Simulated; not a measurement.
**SiC (F-43m): Mo_Si, q = 0**

Aim: the structure, spin and electronic states of Mo_Si in SiC (F-43m) with charge 0. The model is a cell of 64 host atoms with 1 Si taken out and 1 Mo put in.

Program: an electronic-structure code. Level of theory: plane-wave PAW DFT, HSE06; relaxation and single points of a defect supercell. Results are calculated unless marked as measured.

In doubt: the hybrid run may have settled on a false gap or state, so the values of those runs are not to be relied on; a hybrid run on one k-point, which bears on gaps, levels and energies.

### 1. Set-up

The cell holds 64 atoms: 31 Si, 32 C and 1 Mo. Cell: a = 8.714 Å, b = 8.714 Å, c = 8.714 Å, α = 90.0°, β = 90.0°, γ = 90.0°. It derives from SiC (space group F-43m). Nearest the centre at fractional (0.500, 0.500, 0.500): Mo57 at 0.00 Å, C8 at 1.89 Å, C46 at 1.89 Å, C31 at 1.89 Å, C53 at 1.89 Å, Si27 at 3.08 Å, Si19 at 3.08 Å, Si12 at 3.08 Å.

Screening for the image-charge correction: ε∞ = 7.01, ε0 = 10.34, computed on the host (DFPT, PBEsol, on the LDA cell), and a cell off the functional's own equilibrium shifts the ionic part.

The cell's shortest repeat is 8.7 Å.

Spin is on, and the cell's moment is fixed at 2 μB.

### 2. Relaxation, HSE06

Each atom starts 0.05 Å or so off its site in a random direction: a symmetric start keeps its symmetry, and would miss off-centre moves and Jahn–Teller distortions. Forces are taken at the zone centre alone. The moment is locked at 2 μB to get this spin state; other moments, where tried, are runs of their own.

q0_M2.relax_smeared/input.yaml reads:

```yaml
crystal:
  lattice:
    - [8.7137064, 0.0, 0.0]
    - [0.0, 0.0, -8.7137064]
    - [0.0, 8.7137064, 0.0]
  atoms:
    - { symbol: Si, position: [0.0, 0.0, 0.0] }
    - { symbol: Si, position: [0.0, 0.25, 0.25] }
    - { symbol: Si, position: [0.25, 0.0, 0.25] }
    - { symbol: Si, position: [0.25, 0.25, 0.0] }
    - { symbol: C, position: [0.125, 0.125, 0.375] }
    - { symbol: C, position: [0.125, 0.375, 0.125] }
    - { symbol: C, position: [0.375, 0.125, 0.125] }
    - { symbol: C, position: [0.375, 0.375, 0.375] }
    - { symbol: Si, position: [0.0, 0.0, 0.5] }
    - { symbol: Si, position: [0.0, 0.25, 0.75] }
    - { symbol: Si, position: [0.25, 0.0, 0.75] }
    - { symbol: Si, position: [0.25, 0.25, 0.5] }
    - { symbol: C, position: [0.125, 0.125, 0.875] }
    - { symbol: C, position: [0.125, 0.375, 0.625] }
    - { symbol: C, position: [0.375, 0.125, 0.625] }
    - { symbol: C, position: [0.375, 0.375, 0.875] }
    - { symbol: Si, position: [0.0, 0.5, 0.0] }
    - { symbol: Si, position: [0.0, 0.75, 0.25] }
    - { symbol: Si, position: [0.25, 0.5, 0.25] }
    - { symbol: Si, position: [0.25, 0.75, 0.0] }
    - { symbol: C, position: [0.125, 0.625, 0.375] }
    - { symbol: C, position: [0.125, 0.875, 0.125] }
    - { symbol: C, position: [0.375, 0.625, 0.125] }
    - { symbol: C, position: [0.375, 0.875, 0.375] }
    - { symbol: Si, position: [0.0, 0.5, 0.5] }
    - { symbol: Si, position: [0.0, 0.75, 0.75] }
    - { symbol: Si, position: [0.25, 0.5, 0.75] }
    - { symbol: Si, position: [0.25, 0.75, 0.5] }
    - { symbol: C, position: [0.125, 0.625, 0.875] }
    - { symbol: C, position: [0.125, 0.875, 0.625] }
    - { symbol: C, position: [0.375, 0.625, 0.625] }
    - { symbol: C, position: [0.375, 0.875, 0.875] }
    - { symbol: Si, position: [0.5, 0.0, 0.0] }
    - { symbol: Si, position: [0.5, 0.25, 0.25] }
    - { symbol: Si, position: [0.75, 0.0, 0.25] }
    - { symbol: Si, position: [0.75, 0.25, 0.0] }
    - { symbol: C, position: [0.625, 0.125, 0.375] }
    - { symbol: C, position: [0.625, 0.375, 0.125] }
    - { symbol: C, position: [0.875, 0.125, 0.125] }
    - { symbol: C, position: [0.875, 0.375, 0.375] }
    - { symbol: Si, position: [0.5, 0.0, 0.5] }
    - { symbol: Si, position: [0.5, 0.25, 0.75] }
    - { symbol: Si, position: [0.75, 0.0, 0.75] }
    - { symbol: Si, position: [0.75, 0.25, 0.5] }
    - { symbol: C, position: [0.625, 0.125, 0.875] }
    - { symbol: C, position: [0.625, 0.375, 0.625] }
    - { symbol: C, position: [0.875, 0.125, 0.625] }
    - { symbol: C, position: [0.875, 0.375, 0.875] }
    - { symbol: Si, position: [0.5, 0.5, 0.0] }
    - { symbol: Si, position: [0.5, 0.75, 0.25] }
    - { symbol: Si, position: [0.75, 0.5, 0.25] }
    - { symbol: Si, position: [0.75, 0.75, 0.0] }
    - { symbol: C, position: [0.625, 0.625, 0.375] }
    - { symbol: C, position: [0.625, 0.875, 0.125] }
    - { symbol: C, position: [0.875, 0.625, 0.125] }
    - { symbol: C, position: [0.875, 0.875, 0.375] }
    - { symbol: Mo, position: [0.5, 0.5, 0.5], spin: 2.0 }
    - { symbol: Si, position: [0.5, 0.75, 0.75] }
    - { symbol: Si, position: [0.75, 0.5, 0.75] }
    - { symbol: Si, position: [0.75, 0.75, 0.5] }
    - { symbol: C, position: [0.625, 0.625, 0.875] }
    - { symbol: C, position: [0.625, 0.875, 0.625] }
    - { symbol: C, position: [0.875, 0.625, 0.625] }
    - { symbol: C, position: [0.875, 0.875, 0.875] }
  host:
    repeats: [2, 2, 2]
    atoms:
      - { symbol: Si, position: [0.0, 0.0, 0.0] }
      - { symbol: Si, position: [0.0, 0.5, 0.5] }
      # ... 6 more atoms of the perfect host
basis:
  ecutwfc: 420
  xc_grid: 2
hamiltonian:
  xc: hse06
kpoints:
  mp_grid: { grid: [1, 1, 1] }
magnetization:
  spin_polarized: true
  initial_magnetization: 2
  spin_locking: { lock_magnetization: hard }
scf:
  occupations: { method: fermi_dirac, width: 0.01 }
  max_iter: 100
output:
  forces: true
  charged_corrections:
    epsilon: 7.01
    static_epsilon: 10.34
    defect_position: [0.5, 0.5, 0.5]
relax:
  f_tol: 0.01
  max_steps: 80
  random_displacement: { amplitude: 0.05, seed: 8032 }
checkpoint:
  write: "../q0_M2.relax_smeared.run"
  compress: false
  write_wavefunctions: true
  write_every: 100000
```

Run with:

```bash
> dft run input.yaml --threads 4 --pin off --max-ram 11304MiB --backend cpu --events-out ev --progress --plain --runs-dir out
```

Numbers of over 12 decimals in the logs are rounded to 6 here.

The log of the run:

```text
[... repeated set-up lines and file paths are left out, and long positions are rounded to six places ...]
exact exchange: scf.exx.singularity resolves to wigner_seitz, which cuts the screened interaction at the faces of the exchange supercell's Wigner-Seitz cell, so that each pair interacts once, at the shortest of its separations (the periodic images that this [...]
Engine: dft, aarch64-unknown-linux-gnu
Pseudopotentials: kind: paw
Pseudopotential: Si, paw, valence charge 4, recommended cutoff 420 eV (normal), Si.paw
Pseudopotential: C, paw, valence charge 4, recommended cutoff 420 eV (normal), C.paw
Pseudopotential: Mo, paw, valence charge 14, recommended cutoff 420 eV (normal), Mo.paw
Functional definition: HSE06
  parameter a = 0.25
  parameter omega = 0.11/bohr
  exchange = pbe_x - a*pbe_x_sr(omega) + a*exact_x_sr(omega)
  correlation = pbe_c
Crystal: 64 atoms, lattice volume = 661.620 Å³
Basis set: ecut = 420 eV, 13037 PW (Γ), exchange–correlation on 120×120×120 points (8 copies of the dense FFT grid, shifted against one another)
Bands: 198, of which v1, the nominal top of the filled ones, is band 133 counted from 1 (132 counted from 0)
Symmetry: 1 space group operations
k-points: 1
Non-local potential: Si, projectors of the file, l = 0: 2, l = 1: 2, l = 2: 2
Non-local potential: C, projectors of the file, l = 0: 2, l = 1: 2, l = 2: 1
Non-local potential: Mo, projectors of the file, l = 0: 3, l = 1: 2, l = 2: 2, l = 3: 1
PAW form: soft (Blöchl's): semilocal exchange-correlation on the pseudo side does not see the compensation charge
PAW frozen core: Si, regenerated for the run's functional, and the local potential with it (the file was generated under x = pbe(κ = 0.804, μ = 0.219515), c = pbe(β = 0.066725))
PAW frozen core: C, regenerated for the run's functional, and the local potential with it (the file was generated under x = pbe(κ = 0.804, μ = 0.219515), c = pbe(β = 0.066725))
PAW frozen core: Mo, regenerated for the run's functional, and the local potential with it (the file was generated under x = pbe(κ = 0.804, μ = 0.219515), c = pbe(β = 0.066725))
PAW one-centre angular grid: Si, 110 points (default); XC on 64 Gauss nodes
PAW one-centre angular grid: C, 110 points (default); XC on 64 Gauss nodes
PAW one-centre angular grid: Mo, 590 points (default); XC on 64 Gauss nodes
Initial density: superposition of atomic densities (chi_scale 0.1, normalization cell)
Starting moments: Σ|m| = 2 μB on 1 of 64 sites
Initial wavefunctions: pseudopotential atomic-orbital guess
Functional: x = pbe(κ = 0.804, μ = 0.219515), c = pbe(β = 0.066725), warm-up for x = pbe(κ = 0.804, μ = 0.219515) + 0.25 (exact − pbe) at short range (hse, ω = 0.207870 Å⁻¹), c = pbe(β = 0.066725); [...]
iter 1 solved again at ethr=8.04e-2 eV; its pass at ethr=1.00e-1 eV (dr2=2.14e2 eV) is discarded
SCF iter   1: F=—  HF=-32760.934946 eV  |F-HF|=—  |Δ(HF+E_count)|=         —  Δρ=8.40e-2 (↑8.40e-2 ↓7.89e-2)  dr2=2.14e2  dr2_m=1.52e0  M=2.000 μB ∫|m|=2.122 μB  β_m=0.30  ethr=8.04e-2  ⟨swp⟩=2.0  Hψ=2251  notcnv=0
preconditioner: auto → none  [insulator: Δε(μ)=0.088 eV  Ē_g=12.769 eV  σ=0.010 eV  W_gap=0.98  n_scr=146 (ndim 8)  ℏωp=23.2 eV  f_vac=0.000  D(μ)=2.47/eV (n_scr^D=6)]
SCF iter   2: F=—  HF=-32708.454690 eV  |F-HF|=—  |Δ(HF+E_count)|=    5.25e1  Δρ=3.54e-2 (↑3.27e-2 ↓3.54e-2)  dr2=5.67e1  dr2_m=2.58e-1  M=2.000 μB ∫|m|=2.103 μB  β_m=0.33  ethr=8.04e-2  ⟨swp⟩=4.0  Hψ=886  notcnv=0
SCF iter   3: F=—  HF=-32709.715675 eV  |F-HF|=—  |Δ(HF+E_count)|=    1.26e0  Δρ=3.50e-2 (↑3.50e-2 ↓2.03e-2)  dr2=6.30e1  dr2_m=6.58e-1  M=2.000 μB ∫|m|=2.038 μB  β_m=0.27  ethr=2.13e-2  ⟨swp⟩=7.0  Hψ=1093  notcnv=0
iter 4 solved again at ethr=1.87e-3 eV; its pass at ethr=2.13e-2 eV (dr2=4.97e0 eV) is discarded
SCF iter   4: F=—  HF=-32699.528316 eV  |F-HF|=—  |Δ(HF+E_count)|=    1.02e1  Δρ=1.84e-2 (↑1.84e-2 ↓1.30e-2)  dr2=5.00e0  dr2_m=3.46e-1  M=2.000 μB ∫|m|=2.113 μB  β_m=0.43  ethr=1.87e-3  ⟨swp⟩=3.5  Hψ=1807  notcnv=0
SCF iter   5: F=—  HF=-32700.526817 eV  |F-HF|=—  |Δ(HF+E_count)|=   9.99e-1  Δρ=1.78e-2 (↑1.78e-2 ↓1.09e-2)  dr2=1.18e1  dr2_m=1.56e-1  M=2.000 μB ∫|m|=2.120 μB  β_m=0.38  ethr=1.87e-3  ⟨swp⟩=10.0  Hψ=1056  notcnv=0  defer=1
SCF iter   6: F=—  HF=-32699.668073 eV  |F-HF|=—  |Δ(HF+E_count)|=   8.59e-1  Δρ=1.40e-2 (↑1.40e-2 ↓5.59e-3)  dr2=5.71e0  dr2_m=1.56e-1  M=2.000 μB ∫|m|=2.146 μB  β_m=0.36  ethr=1.87e-3  ⟨swp⟩=3.0  Hψ=811  notcnv=0
SCF iter   7: F=—  HF=-32699.237536 eV  |F-HF|=—  |Δ(HF+E_count)|=   4.31e-1  Δρ=1.92e-3 (↑1.92e-3 ↓1.82e-3)  dr2=1.26e-1  dr2_m=2.97e-3  M=2.000 μB ∫|m|=2.144 μB  β_m=0.33  ethr=1.87e-3  ⟨swp⟩=3.0  Hψ=804  notcnv=0
SCF iter   8: F=—  HF=-32699.232120 eV  |F-HF|=—  |Δ(HF+E_count)|=   5.42e-3  Δρ=4.29e-3 (↑4.29e-3 ↓1.07e-3)  dr2=3.92e-1  dr2_m=2.10e-2  M=2.000 μB ∫|m|=2.153 μB  β_m=0.33  ethr=4.75e-5  ⟨swp⟩=10.5  Hψ=1139  notcnv=0  defer=1
SCF iter   9: F=—  HF=-32699.241143 eV  |F-HF|=—  |Δ(HF+E_count)|=   9.02e-3  Δρ=5.30e-3 (↑5.30e-3 ↓3.86e-4)  dr2=5.56e-1  dr2_m=4.12e-2  M=2.000 μB ∫|m|=2.185 μB  β_m=0.25  ethr=4.75e-5  ⟨swp⟩=4.5  Hψ=864  notcnv=0
SCF iter  10: F=—  HF=-32699.228437 eV  |F-HF|=—  |Δ(HF+E_count)|=   1.27e-2  Δρ=3.62e-3 (↑3.62e-3 ↓2.66e-4)  dr2=2.35e-1  dr2_m=2.00e-2  M=2.000 μB ∫|m|=2.175 μB  β_m=0.41  ethr=4.75e-5  ⟨swp⟩=2.0  Hψ=792  notcnv=0
SCF iter  11: F=—  HF=-32699.226518 eV  |F-HF|=—  |Δ(HF+E_count)|=   1.92e-3  Δρ=2.69e-3 (↑2.69e-3 ↓1.74e-4)  dr2=1.48e-1  dr2_m=1.10e-2  M=2.000 μB ∫|m|=2.173 μB  β_m=0.38  ethr=4.75e-5  ⟨swp⟩=2.0  Hψ=784  notcnv=0
SCF iter  12: F=—  HF=-32699.223600 eV  |F-HF|=—  |Δ(HF+E_count)|=   2.92e-3  Δρ=8.60e-4 (↑8.60e-4 ↓1.21e-4)  dr2=1.01e-2  dr2_m=1.03e-3  M=2.000 μB ∫|m|=2.168 μB  β_m=0.41  ethr=4.75e-5  ⟨swp⟩=3.0  Hψ=801  notcnv=0
SCF iter  13: F=—  HF=-32699.223458 eV  |F-HF|=—  |Δ(HF+E_count)|=   1.42e-4  Δρ=3.85e-4 (↑3.85e-4 ↓1.01e-4)  dr2=2.65e-3  dr2_m=2.24e-4  M=2.000 μB ∫|m|=2.170 μB  β_m=0.39  ethr=3.81e-6  ⟨swp⟩=6.5  Hψ=915  notcnv=0  defer=10
SCF iter  14: F=—  HF=-32699.223535 eV  |F-HF|=—  |Δ(HF+E_count)|=   7.74e-5  Δρ=3.92e-4 (↑3.92e-4 ↓5.95e-5)  dr2=1.44e-3  dr2_m=2.61e-4  M=2.000 μB ∫|m|=2.174 μB  β_m=0.38  ethr=9.95e-7  ⟨swp⟩=5.5  Hψ=709  notcnv=0  defer=5
SCF iter  15: F=—  HF=-32699.223736 eV  |F-HF|=—  |Δ(HF+E_count)|=   2.01e-4  Δρ=4.73e-4 (↑4.73e-4 ↓5.79e-5)  dr2=4.16e-3  dr2_m=3.21e-4  M=2.000 μB ∫|m|=2.177 μB  β_m=0.31  ethr=5.41e-7  ⟨swp⟩=4.0  Hψ=697  notcnv=0  defer=4  recentre
[...]
WARN: the filled states extend beyond the cell (their overlap across the Brillouin zone is 0.159, against 0 in a metal and nearly 1 for localised states). With one k-point a hybrid's gap, moments and forces can then be wrong. [...]
this state was not tested for a lower state beside it, because the functional holds exact exchange (a hybrid, or Hartree-Fock), whose exchange loop this test does not read (fock_operator); [...]
relax step   1: F+E_penalty+E_count = -32720.98588805 eV  Δ(F+E_penalty+E_count) = +0.000e0 eV  max|allowed force component| = 3.974e0 eV/Å  Δτ_max = 0.0000 Å  (141 SCF iters, accepted)
[... the SCF cycles and remarks between the steps are left out from here to the last step ...]
relax step   2: F+E_penalty+E_count = -32723.50366797 eV  Δ(F+E_penalty+E_count) = -2.518e0 eV  max|allowed force component| = 1.745e0 eV/Å  Δτ_max = 0.1169 Å  (15 SCF iters, dr2 threshold 1.00e-4 eV, accepted)
relax step   3: F+E_penalty+E_count = -32724.15313840 eV  Δ(F+E_penalty+E_count) = -6.495e-1 eV  max|allowed force component| = 5.009e-1 eV/Å  Δτ_max = 0.1112 Å  (15 SCF iters, dr2 threshold 1.00e-4 eV, accepted)
relax step   4: F+E_penalty+E_count = -32724.20341445 eV  Δ(F+E_penalty+E_count) = -5.028e-2 eV  max|allowed force component| = 4.412e-2 eV/Å  Δτ_max = 0.0345 Å  (12 SCF iters, dr2 threshold 2.07e-5 eV, accepted)
relax step   5: F+E_penalty+E_count = -32724.20341474 eV  Δ(F+E_penalty+E_count) = -2.909e-7 eV  max|allowed force component| = 4.403e-2 eV/Å  Δτ_max = 0.0000 Å  (7 SCF iters, accepted)
relax step   6: F+E_penalty+E_count = -32724.20402312 eV  Δ(F+E_penalty+E_count) = -6.084e-4 eV  max|allowed force component| = 2.239e-3 eV/Å  Δτ_max = 0.0039 Å  (13 SCF iters, dr2 threshold 1.21e-7 eV, accepted)
iter 1 solved again at ethr=1.00e-12 eV; its pass at ethr=1.00e-1 eV (dr2=2.46e-9 eV) is discarded
SCF iter   1: F=—  HF=-32724.204023 eV  |F-HF|=—  |Δ(HF+E_count)|=         —  Δρ=4.36e-7 (↑3.60e-7 ↓4.36e-7)  dr2=3.04e-9  dr2_m=5.20e-10  M=2.000 μB ∫|m|=2.304 μB  β_m=0.30  ethr=8.32e-12 (applied; sched 1.00e-12)  ⟨swp⟩=11.0  Hψ=1780  notcnv=0
SCF iter   2: F=-32724.204023 eV  HF=-32724.204023 eV  |F-HF|=2.11e-10  |Δ(HF+E_count)|=  4.22e-10  Δρ=2.91e-7 (↑2.50e-7 ↓2.91e-7)  dr2=5.19e-10  dr2_m=2.83e-10  M=2.000 μB ∫|m|=2.304 μB  ethr=4.06e-12 (applied; sched 1.00e-12)  ⟨swp⟩=3.0  Hψ=668  notcnv=0
SCF 19 converged in 2 iterations: F = -32724.204023 eV  dr2 = 5.19e-10
hybrid outer 1: dexx = +1.224e-10 eV, tail = 1.72e-9 eV
SCF iter   1: F=—  HF=-32724.204023 eV  |F-HF|=—  |Δ(HF+E_count)|=         —  Δρ=3.00e-7 (↑2.73e-7 ↓3.00e-7)  dr2=1.08e-9  dr2_m=2.96e-10  M=2.000 μB ∫|m|=2.304 μB  β_m=0.30  ethr=6.84e-12 (applied; sched 3.23e-12)  ⟨swp⟩=10.0  Hψ=1135  notcnv=0
SCF iter   2: F=-32724.204023 eV  HF=-32724.204023 eV  |F-HF|=7.28e-12  |Δ(HF+E_count)|=  1.20e-10  Δρ=2.07e-7 (↑1.83e-7 ↓2.07e-7)  dr2=1.67e-10  dr2_m=1.57e-10  M=2.000 μB ∫|m|=2.304 μB  ethr=4.02e-12 (applied; sched 1.00e-12)  ⟨swp⟩=2.0  Hψ=662  notcnv=0
SCF 20 converged in 2 iterations: F = -32724.204023 eV  dr2 = 1.67e-10
  Residual-converged pass: ⟨swp⟩=3.0  Hψ=620  notcnv=0  max |occ|·‖R‖ = 4.1e-7 eV (tolerance 4.1e-7 eV)  dr2=1.79e-10  dr2_m=1.58e-10  dr2_onsite=2.88e-11  max |Δocc| = 0.0e0
hybrid outer 2: dexx = +2.382e-11 eV, tail = 7.06e-10 eV, Δε = 4.12e-5 eV (about 1.18e-4 eV left of the loop's levels), ΔF = 1.13e-5 eV/Å (tail 8.53e-4)
this state was not tested for a lower state beside it, because the functional holds exact exchange (a hybrid, or Hartree-Fock), whose exchange loop this test does not read (fock_operator); [...]
relax step   7: F+E_penalty+E_count = -32724.20402312 eV  Δ(F+E_penalty+E_count) = -1.357e-9 eV  max|allowed force component| = 2.236e-3 eV/Å  Δτ_max = 0.0000 Å  (4 SCF iters, accepted)
hybrid SCF converged: 2 outer / 4 inner (+0 warm-up), last move |dexx| = 2.38e-11 eV, tail = 7.06e-10 eV
Magnetization: 2.0000 μB (134.0000 up, 132.0000 down)
Absolute magnetization: 2.3080 μB (∫|ρ↑−ρ↓|, with the PAW one-centre terms)
Spin contamination: 0.0160 ħ² per cell (⟨S²⟩ above its minimum at these occupations)
Per-site moments (μB) at R_I (Å): [(-8.656368415075829e-6, 0.776790), (0.000182036, 0.776903), (0.000181618, 0.776882), [... 61 left out ...]
Free energy (F): -32724.204023 eV
Harris-Foulkes:  -32724.204023 eV  (|F-HF|=7.28e-12)
Internal energy: -32724.204023 eV  (E = F + TS)
E sigma→0 (E₀):  -32724.204023 eV
Fermi energy:    10.730247 (↑ 10.730363, ↓ 10.234875) eV
--- Per-component energies (eV) ---
  E_band       = 454.166988
  E_kinetic    = 4768.006535
  E_local      = -4933.829456  (includes V_loc(G=0)·N_el)
  E_nonlocal   = 1739.327377
  E_hartree    = 1668.510270
  E_xc         = -2846.882229
  E_vxc        = -2973.223654  (∫ρ·V_xc dr)
  E_exx        = -524.531544  (= α·E_x^exact, valence–valence)
  E_paw        = -22430.754965  (= ΣΔE_a)
  E_vpaw       = -434.072032  (= ΣTr[D̂ρ^β])
  E_aug_tail   = 0.000352  (compensation charges beyond the density's cutoff)
  E_ewald      = -10161.227529
  E_core_change = -2.822835  (= ΣΔE_core)
  E_smearing   = -0.000000  (= −TS)
  E_closure    = 0.000000  (closes the sum)
  Σ components = -32724.204023   (vs F -32724.204023, Δ=0.00e0)
--- Forces (eV/Å), atoms counted from 1 ---
  atom   1  Si     0.00006807     0.00014242     0.00029984
  atom   2  Si    -0.00016851    -0.00029876     0.00070254
  [... 5 atoms left out ...]
  atom   8  C      0.00143823    -0.00025746     0.00043693
  [... 3 atoms left out ...]
  atom  12  Si     0.00151783    -0.00087045    -0.00130440
  [... 6 atoms left out ...]
  atom  19  Si     0.00136291     0.00101184     0.00176905
  [... 7 atoms left out ...]
  atom  27  Si     0.00145791    -0.00165425    -0.00086665
  [... 3 atoms left out ...]
  atom  31  C      0.00102372    -0.00027774    -0.00017514
  [... 10 atoms left out ...]
  atom  42  Si    -0.00174235    -0.00031160     0.00079420
  [... 1 atom left out ...]
  atom  44  Si    -0.00035471     0.00003903    -0.00033435
  [... 1 atom left out ...]
  atom  46  C     -0.00133767     0.00111275     0.00083322
  [... 6 atoms left out ...]
  atom  53  C     -0.00163894    -0.00015056    -0.00061426
  [... 3 atoms left out ...]
  atom  57  Mo     0.00077450    -0.00109119    -0.00030933
  [... 7 atoms left out ...]
  max |Σ_I F_I| component: 1.32e-5 eV/Å
--- Band table (eV) ---
  k-point 0 ↑: bands = ["-54.4830", "-27.4945", "-27.4944", "-27.4944", [... 172 left out ...] "17.3536", "17.5987", "17.5987", "17.5988"]
  k-point 0 ↓: bands = ["-53.1480", "-25.8931", "-25.8928", "-25.8926", [... 172 left out ...] "17.4478", "17.6122", "17.6122", "17.6123"]
  guard bands above this table: 18 of the run's 198 bands. The solve was not asked for them (output.publish_guard_bands: true or output.eigenvalues: true publishes all)
--- Relaxed structure (7 steps of the walk, 7 accepted, 0 SCFs on fresh bases) ---
  F+E_penalty+E_count = -32724.20402312 eV   max|allowed force component| = 2.236e-3 eV/Å
  atoms:
    - { symbol: Si, position: [-0.000243, 0.000118, 0.000223] }
    - { symbol: Si, position: [-0.000270, 0.249703, 0.249810] }
    [... 5 atoms left out ...]
    - { symbol: C, position: [0.365232, 0.365627, 0.365728] }
    [... 3 atoms left out ...]
    - { symbol: Si, position: [0.247234, 0.247601, 0.500523] }
    [... 6 atoms left out ...]
    - { symbol: Si, position: [0.247236, 0.500426, 0.247706] }
    [... 7 atoms left out ...]
    - { symbol: Si, position: [0.247225, 0.499822, 0.752747] }
    [... 3 atoms left out ...]
    - { symbol: C, position: [0.365220, 0.634624, 0.634729] }
    [... 10 atoms left out ...]
    - { symbol: Si, position: [0.499479, 0.247616, 0.752726] }
    [... 1 atom left out ...]
    - { symbol: Si, position: [0.752262, 0.247608, 0.499929] }
    [... 1 atom left out ...]
    - { symbol: C, position: [0.634261, 0.365631, 0.634709] }
    [... 6 atoms left out ...]
    - { symbol: C, position: [0.634260, 0.634607, 0.365734] }
    [... 3 atoms left out ...]
    - { symbol: Mo, position: [0.499724, 0.500127, 0.500236] }
    [... 7 atoms left out ...]
```

Elapsed: 14 min, on 4 threads of Arm Neoverse V2, shared host; peak memory 1.9 GiB.

Relaxation path:

| step | energy less that of the first step (eV) | largest force component (eV/Å) |
| --- | --- | --- |
| 1 | 0.0000 | 3.9739 |
| 2 | -2.5178 | 1.7446 |
| 3 | -3.1673 | 0.5009 |
| 4 | -3.2175 | 0.0441 |
| 5 | -3.2175 | 0.0440 |
| 6 | -3.2181 | 0.0022 |
| 7 | -3.2181 | 0.0022 |

The atoms that moved most (Å, from the sites as typed, ahead of the random displacement, the mean shift of all atoms taken out):

| atom | dx | dy | dz | length |
| --- | --- | --- | --- | --- |
| C31 | -0.083 | 0.083 | -0.083 | 0.144 |
| C8 | -0.083 | -0.083 | 0.083 | 0.143 |
| C53 | 0.083 | -0.083 | -0.083 | 0.143 |
| C46 | 0.083 | 0.083 | 0.083 | 0.143 |
| Si28 | -0.022 | -0.003 | -0.022 | 0.031 |
| Si27 | -0.022 | 0.022 | 0.003 | 0.031 |
| Si12 | -0.022 | 0.003 | 0.022 | 0.031 |
| Si19 | -0.022 | -0.022 | -0.003 | 0.031 |

The largest force component ends at 0.0022 eV/Å, within the tolerance of 0.01 eV/Å. The energy fell by 3.22 eV, counted from the randomly displaced start.

Neighbours of Mo57 at the end:

| atom | distance (Å) |
| --- | --- |
| C31 | 2.030 |
| C8 | 2.030 |
| C46 | 2.030 |
| C53 | 2.030 |
| Si58 | 3.112 |
| Si42 | 3.112 |
| Si27 | 3.112 |
| Si50 | 3.112 |
| Si28 | 3.112 |
| Si12 | 3.112 |
| Si19 | 3.112 |
| Si59 | 3.112 |
| Si34 | 3.112 |
| Si60 | 3.112 |
| Si51 | 3.112 |
| Si44 | 3.112 |

(Continued in part 2 of 2.)

[Logs are printed without paths, hosts, clocks, repeated set-up lines and the standing remarks that a program may print on its own settings, such as how far it seeks lower states.]

[Hosts, paths, dates, database ids (printed as entryN), source tags and the programs' standing remarks are cut or masked in the printed files.]

[A defect's name tells the site on which it was built; relaxed atoms can leave that site.]

[For some hosts the program warned that the k-mesh of the response run may be too coarse for force constants and the static dielectric constant; such warnings are not shown here.]
